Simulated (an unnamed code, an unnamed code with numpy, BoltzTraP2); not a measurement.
# VCl2O: Seebeck coefficient, 900 K against p-type doping, fitted and tested on a withheld row

System: VCl2O, 1 V, 2 Cl and 1 O in the cell, space group Imm2. Cell as run: a = 6.187, b = 6.187, c = 6.187 Å, angles 148.0, 47.5, 145.8°, 4 atoms. From the study “VCl2O: band edges, effective masses and transport”.

Method: DFT LDA+U, scalar-relativistic, plane waves, PAW (unnamed code). Settings shared by all rows: cutoff 420 eV, Gaussian occupations. At 300 K and 1e18 cm⁻³ the holes give a Lorenz number of 2.22e-8 V²/K², against 1.86e-8 for one parabolic band: non-parabolic or further bands raise it, and so does an edge that the interpolation resolves poorly, so the value is rough. Semilocal functionals usually give gaps that are too small, and light masses that are too light along with them. With a net moment the two band edges can belong to opposite spins, so this gap need not be an optical one.

Boltzmann transport in rigid bands with a constant relaxation time, without phonon drag. Mean of the diagonal.

The table, with one value held back:

```csv
p-type doping (cm⁻³),"Seebeck coefficient, 900 K (μV/K)"
1.000e17,675.9
1.000e18,855.7
3.000e18,767.9
1.000e19,664.9
3.000e19,?
1.000e20,467.4
3.000e20,374.3
1.000e21,275.2
```

Fit the rows given and predict the Seebeck coefficient, 900 K at p-type doping = 3.000e19 cm⁻³.

**Law.** For a non-degenerate semiconductor the Seebeck coefficient moves by (k/e) ln 10 = 198 μV/K for each decade of carriers, a straight line in log10 n. Only rows with |S| over 200 μV/K (a picked bound, near the onset of degeneracy) and past any maximum of |S| are used. In symbols, S = c0 + c1 log10 n, with Seebeck coefficient, 900 K in μV/K.

**Fit.** Least squares on 5 rows: the means are 19.7908 for log10 n and 509.94 for the value; the sums about the means are Sxx = 4.32823 and Sxy = -847.273. So c1 = Sxy/Sxx = -195.755 and c0 = 509.94 − c1 × 19.7908 = 4384.09.

```
p-type doping (cm⁻³)  log10 n  computed     fit  computed − fit
            3.000e18   18.477     767.9  767.12            0.78
            1.000e19       19     664.9  664.75            0.15
            1.000e20       20     467.4  468.99           -1.59
            3.000e20   20.477     374.3  375.61           -1.31
            1.000e21       21     275.2  273.24            1.96
```

The slope is -196 μV/K a decade, 99 % of the non-degenerate 198.

**Prediction.** At p-type doping = 3.000e19 cm⁻³, log10 n = 19.477, so the law predicts 571.37 μV/K. The computed value is 570.5 μV/K, 0.87 below the prediction (0.2 % of it). The row lies between fitted rows, so this is an interpolation. The miss is smaller than the rms residual of the fit, 1.32.

Wall times in the study that this comes from, which may hold more runs than are used here (unnamed code, LDA+U, spin-polarised, VCl2O, 4 atoms, cutoff 420 eV), all on 2 threads of Intel Xeon 6975P-C (Granite Rapids), shared host:

| run | k-mesh | dense mesh | runs | wall time |
| --- | --- | --- | --- | --- |
| SCF | 8×8×8 | – | 1 | 15 s |
| cell relaxation | 8×8×8 | – | 1 | 2.1 min |
| cell relaxation | 12×12×12 | – | 2 | 2.9 to 3.5 min each |
| SCF, dense-mesh levels and bands, from a saved state | 12×12×12 | 12×12×12 | 1 | 39 s |
| SCF and states at listed k-points, from a saved state | 12×12×12 | – | 3 | 20 to 30 s each |

[Launcher and loader lines and one remark on files are left out of these logs.]

[Logs are printed without paths, hosts, clocks, repeated set-up lines and the standing remarks that a program may print on its own settings, such as how far it seeks lower states.]

[Hosts, paths, dates, database ids (printed as entryN), source tags and the programs' standing remarks are cut or masked in the printed files.]
